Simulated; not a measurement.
Computed results, one entry a study.

## The energy per atom of P2Ru (Pnnm)

The structure is orthorhombic, space group Pnnm (No. 58). Conventional cell: a = 5.103 Å, b = 5.868 Å, c = 2.862 Å, α = 90.00°, β = 90.00°, γ = 90.00°. P has 1 P at 2.24 Å and 3 Ru at 2.33 to 2.36 Å nearest. Nearest to Ru lie 6 P at 2.33 to 2.36 Å. Farther neighbours are not listed.

```xyz
6
Lattice="5.1031 0.0000 0.0000 0.0000 5.8684 0.0000 0.0000 0.0000 2.8623" Properties=species:S:1:pos:R:3 pbc="T T T"
P     1.7221    5.1163    1.4312
P     3.3810    0.7521    1.4312
P     0.8295    2.1821    0.0000
P     4.2737    3.6863    0.0000
Ru    2.5516    2.9342    1.4312
Ru    0.0000    0.0000    0.0000
```

```yaml
method: plane-wave PAW DFT, PBEsol; relaxation of a reference phase for chemical potentials; PAW set soft_1
program: unnamed code
settings: cutoff 420 eV, 5×5×9 k-mesh, smearing width 0.01 eV, PAW set soft 1
cost: 1 run, 13 s in all on 4 threads of Arm Neoverse V1, shared host (the runs of this entry)
formation_energy_from_p_black_phosphorus_and_ru_hcp: -0.703 eV/atom
volume_per_atom_start_and_end: 14.56 and 14.29 Å³
cell_vectors_at_the_end_lengths: 5.103, 5.868, 2.862 Å
```

The cell shrank by 1.9 % in volume. First to last step the energy falls by 0.027 eV, across changes of basis; the largest move, 0.012 Å, is that of P3 and 3 other atoms alike.

[Logs are printed without paths, hosts, clocks, repeated set-up lines and the standing remarks that a program may print on its own settings, such as how far it seeks lower states.]

[Hosts, paths, dates, database ids (printed as entryN), source tags and the programs' standing remarks are cut or masked in the printed files.]
